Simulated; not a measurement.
**The substitutional impurity Sn_C in C (Fd-3m) at charge −1**

Aim: the structure, spin and electronic states of Sn_C in C (Fd-3m) with charge −1. The model is a cell of 128 host atoms with 1 C taken out and 1 Sn put in.

Calculated with an electronic-structure code; plane-wave PAW DFT, PBEsol; relaxation and single points of a defect supercell at fixed charge in a uniform background.

**1. The structure**

The cell holds 128 atoms: 127 C and 1 Sn. Its edges and angles: a = 10.052 Å, b = 10.052 Å, c = 10.052 Å, α = 60.0°, β = 60.0°, γ = 60.0°. It derives from C (space group Fd-3m). Nearest the centre at fractional (0.500, 0.500, 0.500): Sn85 at 0.00 Å, C86 at 1.54 Å, C54 at 1.54 Å, C78 at 1.54 Å, C84 at 1.54 Å, C53 at 2.51 Å, C55 at 2.51 Å, C83 at 2.51 Å. The cell carries charge −1.

Screening for the image-charge correction: ε∞ = 5.87, ε0 = 5.87, from a response run on this crystal (DFPT, PBEsol) at that run's own cell.

The cell's shortest repeat is 10.1 Å.

The total moment is held at 1 μB.

**2. Geometry, PBEsol**

Random displacements of about 0.05 Å break the site symmetry at the start, so that the relaxation can reach a distorted minimum if there is one. Forces are taken at one point at (¼, ¼, ¼). The cell holds 1 electron more than the neutral one, with a uniform background that keeps it neutral on the whole. The electron count is odd, so at least one spin is unpaired; this run locks the moment at 1 μB.

Contents of qm1_M1.relax/input.yaml:

```yaml
crystal:
  lattice:
    - [0.0, 1.77688093, 1.77688093]
    - [1.77688093, 0.0, 1.77688093]
    - [1.77688093, 1.77688093, 0.0]
  atoms:
    - { symbol: C, position: [0.0, 0.0, 0.0] }
    - { symbol: C, position: [0.25, 0.25, 0.25] }
  supercell: [4, 4, 4]
  defects: [{ substitution: { at: 84, symbol: Sn } }]
total_charge: -1
basis:
  ecutwfc: 420
  xc_grid: 2
hamiltonian:
  xc: pbesol
  pseudopotentials: { kind: paw, paw: { folder: soft_1 }, xc_functional: pbe }
kpoints:
  mp_grid: { grid: [1, 1, 1], shift: [0.25, 0.25, 0.25] }
magnetization:
  spin_polarized: true
  initial_magnetization: 1
  spin_locking: { lock_magnetization: hard }
scf:
  occupations: { method: fixed }
  max_iter: 80
output:
  forces: true
  charged_corrections: { epsilon: 5.87, static_epsilon: 5.87 }
relax:
  f_tol: 0.02
  max_steps: 80
  random_displacement: { amplitude: 0.05, seed: 7985 }
checkpoint:
  write: "../qm1_M1.relax.run"
  compress: false
  write_wavefunctions: true
  write_every: 100000
```

On the command line:

```sh
> dft run input.yaml --threads 4 --pin off --max-ram 7536MiB --backend cpu --events-out ev --progress --plain --runs-dir out
```

Numbers of over 12 decimals in the logs are rounded to 6 here.

Output:

```text
[... repeated set-up lines and file paths are left out, and long positions are rounded to six places ...]
Engine: dft, aarch64-unknown-linux-gnu
Pseudopotentials: kind: paw
Pseudopotential: C, paw, valence charge 4, recommended cutoff 420 eV (normal), soft_1/C.paw
Pseudopotential: Sn, paw, valence charge 14, recommended cutoff 420 eV (normal), soft_1/Sn.paw
Functional definition: PBEsol
  exchange = pbesol_x
  correlation = pbesol_c
Crystal: 128 atoms, lattice volume = 718.100 Å³
Basis set: ecut = 420 eV, 14163 PW (Γ), exchange–correlation on 144×144×144 points (8 copies of the dense FFT grid, shifted against one another)
Bands: 390, of which v1, the nominal top of the filled ones, is band 262 counted from 1 (261 counted from 0)
Symmetry: 1 space group operations
k-points: 1
Non-local potential: C, projectors of the file, l = 0: 2, l = 1: 2, l = 2: 1
Non-local potential: Sn, projectors of the file, l = 0: 2, l = 1: 2, l = 2: 2, l = 3: 1
PAW form: soft (Blöchl's): semilocal exchange-correlation on the pseudo side does not see the compensation charge
PAW frozen core: C, regenerated for the run's functional, and the local potential with it (the file was generated under x = pbe(κ = 0.804, μ = 0.219515), c = pbe(β = 0.066725))
PAW frozen core: Sn, regenerated for the run's functional, and the local potential with it (the file was generated under x = pbe(κ = 0.804, μ = 0.219515), c = pbe(β = 0.066725))
PAW one-centre angular grid: C, 110 points (default); XC on 64 Gauss nodes
PAW one-centre angular grid: Sn, 590 points (default); XC on 64 Gauss nodes
Initial density: superposition of atomic densities (chi_scale 0.1, normalization cell, long waves kept (reshape's long-wave potential 0.28 eV rms))
Starting moments: Σ|m| = 1 μB on 128 of 128 sites
Initial wavefunctions: pseudopotential atomic-orbital guess
Functional: x = pbesol(κ = 0.804, μ = 0.123457), c = pbesol(β = 0.046)
SCF iter   1: F=—  HF=-37261.431517 eV  |F-HF|=—  |Δ(HF+E_count)|=         —  Δρ=7.33e-2 (↑7.31e-2 ↓7.33e-2)  dr2=1.23e2  dr2_m=9.30e-3  M=1.000 μB ∫|m|=1.000 μB  β_m=0.30  ethr=3.10e-3  ⟨swp⟩=5.5  Hψ=2657  notcnv=0  defer=246
preconditioner: auto → Resta (q_TF=auto, 2.588 Å⁻¹)  ε∞=4.3  [insulator: Δε(μ)=0.060 eV  Ē_g=17.547 eV  n_scr=180 (ndim 8)  ℏωp=31.7 eV  f_vac=0.000  ε∞_Penn≈4.3]
spin=Collinear: Resta preconditioning applied to the charge; magnetization (m = ρ↑ − ρ↓) channel mixes plain (no charge-response kernel on spin).
SCF iter   2: F=—  HF=-37239.306803 eV  |F-HF|=—  |Δ(HF+E_count)|=    2.21e1  Δρ=5.21e-2 (↑5.19e-2 ↓5.21e-2)  dr2=5.95e1  dr2_m=2.51e-3  M=1.000 μB ∫|m|=1.002 μB  β_m=0.65  ethr=3.10e-3  ⟨swp⟩=3.0  Hψ=1332  notcnv=0  defer=251
SCF iter   3: F=—  HF=-37217.086865 eV  |F-HF|=—  |Δ(HF+E_count)|=    2.22e1  Δρ=5.69e-3 (↑5.69e-3 ↓5.64e-3)  dr2=7.33e-1  dr2_m=1.56e-3  M=1.000 μB ∫|m|=1.027 μB  β_m=0.68  ethr=3.10e-3  ⟨swp⟩=3.0  Hψ=1102  notcnv=0  defer=251
SCF iter   4: F=—  HF=-37217.063389 eV  |F-HF|=—  |Δ(HF+E_count)|=   2.35e-2  Δρ=2.01e-3 (↑2.01e-3 ↓1.99e-3)  dr2=4.83e-2  dr2_m=2.55e-4  M=1.000 μB ∫|m|=1.030 μB  β_m=0.84  ethr=1.40e-4  ⟨swp⟩=4.0  Hψ=1577  notcnv=0  defer=253
SCF iter   5: F=—  HF=-37217.097305 eV  |F-HF|=—  |Δ(HF+E_count)|=   3.39e-2  Δρ=3.39e-4 (↑3.38e-4 ↓3.39e-4)  dr2=3.66e-3  dr2_m=5.03e-6  M=1.000 μB ∫|m|=1.030 μB  β_m=0.79  ethr=9.24e-6  ⟨swp⟩=3.0  Hψ=1089  notcnv=0  defer=253
SCF iter   6: F=—  HF=-37217.096282 eV  |F-HF|=—  |Δ(HF+E_count)|=   1.02e-3  Δρ=8.67e-5 (↑8.57e-5 ↓8.67e-5)  dr2=1.57e-4  dr2_m=5.64e-7  M=1.000 μB ∫|m|=1.030 μB  β_m=0.82  ethr=7.00e-7  ⟨swp⟩=3.0  Hψ=1112  notcnv=0  defer=253
SCF iter   7: F=—  HF=-37217.096307 eV  |F-HF|=—  |Δ(HF+E_count)|=   2.50e-5  Δρ=2.62e-5 (↑2.59e-5 ↓2.62e-5)  dr2=1.26e-5  dr2_m=1.47e-8  M=1.000 μB ∫|m|=1.030 μB  β_m=0.82  ethr=3.01e-8  ⟨swp⟩=3.0  Hψ=1212  notcnv=0  defer=253
SCF iter   8: F=-37217.096308 eV  HF=-37217.096308 eV  |F-HF|=1.41e-7  |Δ(HF+E_count)|=   1.20e-6  Δρ=5.41e-6 (↑5.41e-6 ↓5.38e-6)  dr2=5.31e-7  dr2_m=2.40e-9  M=1.000 μB ∫|m|=1.030 μB  ethr=1.91e-9  ⟨swp⟩=4.0  Hψ=2049  notcnv=0
SCF 1 converged in 8 iterations: F = -37217.096308 eV  dr2 = 5.31e-7
  greatest PAW one-centre occupation: 0.997 electrons in one spin orbital (limit 2), on the Sn atom at site 84 (counted from 0), in its partial waves of l = 2
relax step   1: F+E_penalty+E_count = -37217.09630787 eV  Δ(F+E_penalty+E_count) = +0.000e0 eV  max|allowed force component| = 2.224e1 eV/Å  Δτ_max = 0.0000 Å  (8 SCF iters, dr2 threshold 1.00e-5 eV, accepted)
[... the SCF cycles and remarks between the steps are left out from here to the last step ...]
relax step   2: F+E_penalty+E_count = -37235.81121974 eV  Δ(F+E_penalty+E_count) = -1.871e1 eV  max|allowed force component| = 6.833e0 eV/Å  Δτ_max = 0.1995 Å  (6 SCF iters, dr2 threshold 1.00e-4 eV, accepted)
relax step   3: F+E_penalty+E_count = -37240.48021653 eV  Δ(F+E_penalty+E_count) = -4.669e0 eV  max|allowed force component| = 4.203e-1 eV/Å  Δτ_max = 0.1351 Å  (5 SCF iters, dr2 threshold 1.00e-4 eV, accepted)
relax step   4: F+E_penalty+E_count = -37240.49127841 eV  Δ(F+E_penalty+E_count) = -1.106e-2 eV  max|allowed force component| = 4.308e-1 eV/Å  Δτ_max = 0.0097 Å  (5 SCF iters, dr2 threshold 1.10e-5 eV, accepted)
relax step   5: F+E_penalty+E_count = -37240.51736620 eV  Δ(F+E_penalty+E_count) = -2.609e-2 eV  max|allowed force component| = 7.567e-2 eV/Å  Δτ_max = 0.0128 Å  (5 SCF iters, dr2 threshold 1.16e-5 eV, accepted)
relax step   6: F+E_penalty+E_count = -37240.50432840 eV  Δ(F+E_penalty+E_count) = +1.304e-2 eV  max|allowed force component| = 2.969e-1 eV/Å  Δτ_max = 0.0171 Å  (6 SCF iters, rejected (line search))
relax step   7: F+E_penalty+E_count = -37240.51964131 eV  Δ(F+E_penalty+E_count) = -2.275e-3 eV  max|allowed force component| = 2.224e-2 eV/Å  Δτ_max = 0.0026 Å  (6 SCF iters, accepted)
SCF iter   1: F=—  HF=-37240.520545 eV  |F-HF|=—  |Δ(HF+E_count)|=         —  Δρ=9.58e-5 (↑9.58e-5 ↓6.32e-5)  dr2=1.81e-4  dr2_m=9.59e-6  M=1.000 μB ∫|m|=1.039 μB  β_m=0.30  ethr=1.51e-7  ⟨swp⟩=4.0  Hψ=1461  notcnv=0  defer=253
SCF iter   2: F=—  HF=-37240.520535 eV  |F-HF|=—  |Δ(HF+E_count)|=   9.65e-6  Δρ=6.43e-5 (↑6.43e-5 ↓4.27e-5)  dr2=6.67e-5  dr2_m=4.57e-6  M=1.000 μB ∫|m|=1.039 μB  β_m=0.55  ethr=3.47e-8  ⟨swp⟩=1.0  Hψ=796  notcnv=0  defer=240
SCF iter   3: F=—  HF=-37240.519813 eV  |F-HF|=—  |Δ(HF+E_count)|=   7.22e-4  Δρ=1.22e-5 (↑1.22e-5 ↓7.37e-6)  dr2=1.31e-6  dr2_m=2.21e-7  M=1.000 μB ∫|m|=1.039 μB  β_m=0.66  ethr=1.28e-8  ⟨swp⟩=2.0  Hψ=925  notcnv=0  defer=240
iter 4 did not close the SCF: its close was put off for a magnetic moment that had not settled (scf_convergence_deferred on its scf_iter line)
SCF iter   4: F=-37240.519813 eV  HF=-37240.519813 eV  |F-HF|=4.16e-9  |Δ(HF+E_count)|=   4.73e-8  Δρ=2.51e-6 (↑2.51e-6 ↓1.83e-6)  dr2=6.46e-8  dr2_m=9.73e-9  M=1.000 μB ∫|m|=1.039 μB  β_m=0.82  ethr=1.91e-11  ⟨swp⟩=2.5  Hψ=2372  notcnv=0
SCF iter   5: F=-37240.519813 eV  HF=-37240.519813 eV  |F-HF|=2.80e-9  |Δ(HF+E_count)|=   1.39e-8  Δρ=5.01e-7 (↑5.01e-7 ↓4.70e-7)  dr2=5.70e-9  dr2_m=2.11e-10  M=1.000 μB ∫|m|=1.039 μB  ethr=1.24e-11  ⟨swp⟩=1.0  Hψ=1849  notcnv=0
SCF 8 converged in 5 iterations: F = -37240.519813 eV  dr2 = 5.70e-9
relax step   8: F+E_penalty+E_count = -37240.51981313 eV  Δ(F+E_penalty+E_count) = -1.718e-4 eV  max|allowed force component| = 1.098e-2 eV/Å  Δτ_max = 0.0006 Å  (5 SCF iters, accepted)
NSCF: frozen V_eff on 1 k-points
the band table was solved once a step of the walk had ended and its energy, with any forces and stress, was formed, with the checks that follow a solve (3691 applications of the Hamiltonian). They found nothing against the state; [...]
SCF converged after 5 iterations
Magnetization: 1.0000 μB (262.0000 up, 261.0000 down)
Absolute magnetization: 1.0417 μB (∫|ρ↑−ρ↓|, with the PAW one-centre terms)
Spin contamination: 0.0001 ħ² per cell (⟨S²⟩ above its minimum at these occupations)
Per-site moments (μB) at R_I (Å): [(0.000505726, 0.634777), (0.000591816, 0.634367), (0.00120562, 0.633757), [... 125 left out ...]
Free energy (F): -37240.519813 eV
Harris-Foulkes:  -37240.519813 eV  (|F-HF|=2.80e-9)
Internal energy: -37240.519813 eV  (E = F + TS)
E sigma→0 (E₀):  -37240.519813 eV
Fermi energy:    18.246392 (↑ 18.246392, ↓ 14.188713) eV
--- Per-component energies (eV) ---
  E_band       = 2421.893122
  E_kinetic    = 11718.076971
  E_local      = -7758.908611  (includes V_loc(G=0)·N_el)
  E_nonlocal   = 3080.648952
  E_hartree    = 2151.295131
  E_xc         = -6186.679742
  E_vxc        = -7592.884632  (∫ρ·V_xc dr)
  E_paw        = -16508.476640  (= ΣΔE_a)
  E_vpaw       = -1327.632793  (= ΣTr[D̂ρ^β])
  E_aug_tail   = 0.002901  (compensation charges beyond the density's cutoff)
  E_ewald      = -23739.443376
  E_core_change = 2.964601  (= ΣΔE_core)
  E_smearing   = -0.000000  (= −TS)
  E_closure    = -0.000000  (closes the sum)
  E_deformation_potential = -22.253846  (in the stress; not in F)
  Σ components = -37240.519813   (vs F -37240.519813, Δ=0.00e0)
--- Forces (eV/Å), atoms counted from 1 ---
  atom   1  C      0.00001747     0.00160800    -0.00046477
  atom   2  C     -0.00099381    -0.00128077    -0.00033793
  [... 50 atoms left out ...]
  atom  53  C     -0.00812417     0.00278111     0.00207712
  atom  54  C      0.00734925     0.00499804     0.00001015
  atom  55  C      0.00267524    -0.00556299     0.00404674
  [... 5 atoms left out ...]
  atom  61  C      0.00209635     0.00013762    -0.00391360
  [... 16 atoms left out ...]
  atom  78  C     -0.00256465     0.00643683     0.00168719
  atom  79  C      0.00628208    -0.00403915     0.00124636
  [... 4 atoms left out ...]
  atom  84  C      0.00000092     0.00173934     0.00411557
  atom  85  Sn    -0.00288920    -0.00244650     0.00490958
  atom  86  C     -0.00873049    -0.00820814    -0.01097577
  atom  87  C      0.00254453     0.00144324     0.00699608
  [... 41 atoms left out ...]
  max |Σ_I F_I| component: 2.35e-5 eV/Å
--- Charged-cell corrections in eV (Makov–Payne, q = -1.000 e, ε = 5.870) ---
  F (periodic)     = -37240.519813  (uncorrected; the corrections below are reported, never added to it)
  E_corr1          = +0.395605  (monopole, q²α_M/2εL)
  F Makov-Payne    = -37240.124208  (F + E_corr1; no measured alignment; for a localised charge, not one spread in a band: unchecked)
  no potential alignment in this run, which stands beside a crystal: run the host's input off dft write-host-input, and read the two finished runs by dft place-levels (neither reads a slab, a wire or a sheet, whose cell leaves a vacuum)
--- Band table (eV) ---
  k-point 0 ↑: bands = ["-7.7753", "-7.3117", "-7.2970", "-7.2955", [... 382 left out ...] "24.7435", "24.7813", "24.7916", "24.7984"]
  k-point 0 ↓: bands = ["-7.7607", "-7.3097", "-7.2954", "-7.2927", [... 382 left out ...] "24.7581", "24.7971", "24.8103", "24.8130"]
--- Relaxed structure (8 steps of the walk, 7 accepted, 0 SCFs on fresh bases) ---
  F+E_penalty+E_count = -37240.51981313 eV   max|allowed force component| = 1.098e-2 eV/Å
  atoms:
    - { symbol: C, position: [0.000307, -0.000368, -0.000229] }
    - { symbol: C, position: [0.062934, 0.062010, 0.062385] }
    [... 50 atoms left out ...]
    - { symbol: C, position: [0.240601, 0.501567, 0.501806] }
    - { symbol: C, position: [0.271713, 0.575643, 0.575731] }
    - { symbol: C, position: [0.241070, 0.501148, 0.755530] }
    [... 5 atoms left out ...]
    - { symbol: C, position: [0.240585, 0.755315, 0.501502] }
    [... 16 atoms left out ...]
    - { symbol: C, position: [0.576577, 0.271168, 0.576048] }
    - { symbol: C, position: [0.502554, 0.239777, 0.755524] }
    [... 4 atoms left out ...]
    - { symbol: C, position: [0.576275, 0.575632, 0.271224] }
    - { symbol: Sn, position: [0.500242, 0.499842, 0.499777] }
    - { symbol: C, position: [0.576744, 0.575742, 0.576190] }
    - { symbol: C, position: [0.502234, 0.501311, 0.755499] }
    [... 41 atoms left out ...]
```

It took 3.9 min on 4 threads of Arm Neoverse V1, shared host; peak memory 3.4 GiB.

Step by step:

| step | energy less that of the first step (eV) | largest force component (eV/Å) |
| --- | --- | --- |
| 1 | 0.0000 | 22.2401 |
| 2 | -18.7149 | 6.8330 |
| 3 | -23.3839 | 0.4203 |
| 4 | -23.3950 | 0.4308 |
| 5 | -23.4211 | 0.0757 |
| 6 | -23.4080 | 0.2969 |
| 7 | -23.4233 | 0.0222 |
| 8 | -23.4235 | 0.0110 |

Relaxation step 6 was tried and not accepted.

The atoms that moved most (Å, from the sites as typed, ahead of the random displacement, the mean shift of all atoms taken out):

| atom | dx | dy | dz | length |
| --- | --- | --- | --- | --- |
| C86 | 0.196 | 0.197 | 0.196 | 0.340 |
| C54 | 0.192 | -0.197 | -0.196 | 0.338 |
| C84 | -0.196 | -0.197 | 0.192 | 0.337 |
| C78 | -0.193 | 0.195 | -0.193 | 0.336 |
| C91 | -0.029 | -0.058 | 0.053 | 0.083 |
| C61 | 0.053 | -0.058 | -0.029 | 0.083 |
| C53 | 0.028 | -0.055 | -0.055 | 0.083 |
| C79 | -0.029 | 0.056 | -0.054 | 0.083 |

The largest force component ends at 0.0110 eV/Å, within the tolerance of 0.02 eV/Å. The energy fell by 23.42 eV, counted from the randomly displaced start.

Neighbours of Sn85 at the end:

| atom | distance (Å) |
| --- | --- |
| C54 | 1.876 |
| C84 | 1.876 |
| C78 | 1.877 |
| C86 | 1.878 |
| C93 | 2.585 |
| C87 | 2.588 |
| C55 | 2.588 |
| C117 | 2.588 |
| C115 | 2.589 |
| C61 | 2.589 |
| C91 | 2.590 |
| C77 | 2.590 |
| C53 | 2.591 |
| C83 | 2.591 |
| C79 | 2.593 |
| C109 | 2.593 |

(Part 1 of 2 ends here.)

[Logs are printed without paths, hosts, clocks, repeated set-up lines and the standing remarks that a program may print on its own settings, such as how far it seeks lower states.]

[Hosts, paths, dates, database ids (printed as entryN), source tags and the programs' standing remarks are cut or masked in the printed files.]

[A defect's name tells the site on which it was built; relaxed atoms can leave that site.]

[For some hosts the program warned that the k-mesh of the response run may be too coarse for force constants and the static dielectric constant; such warnings are not shown here.]
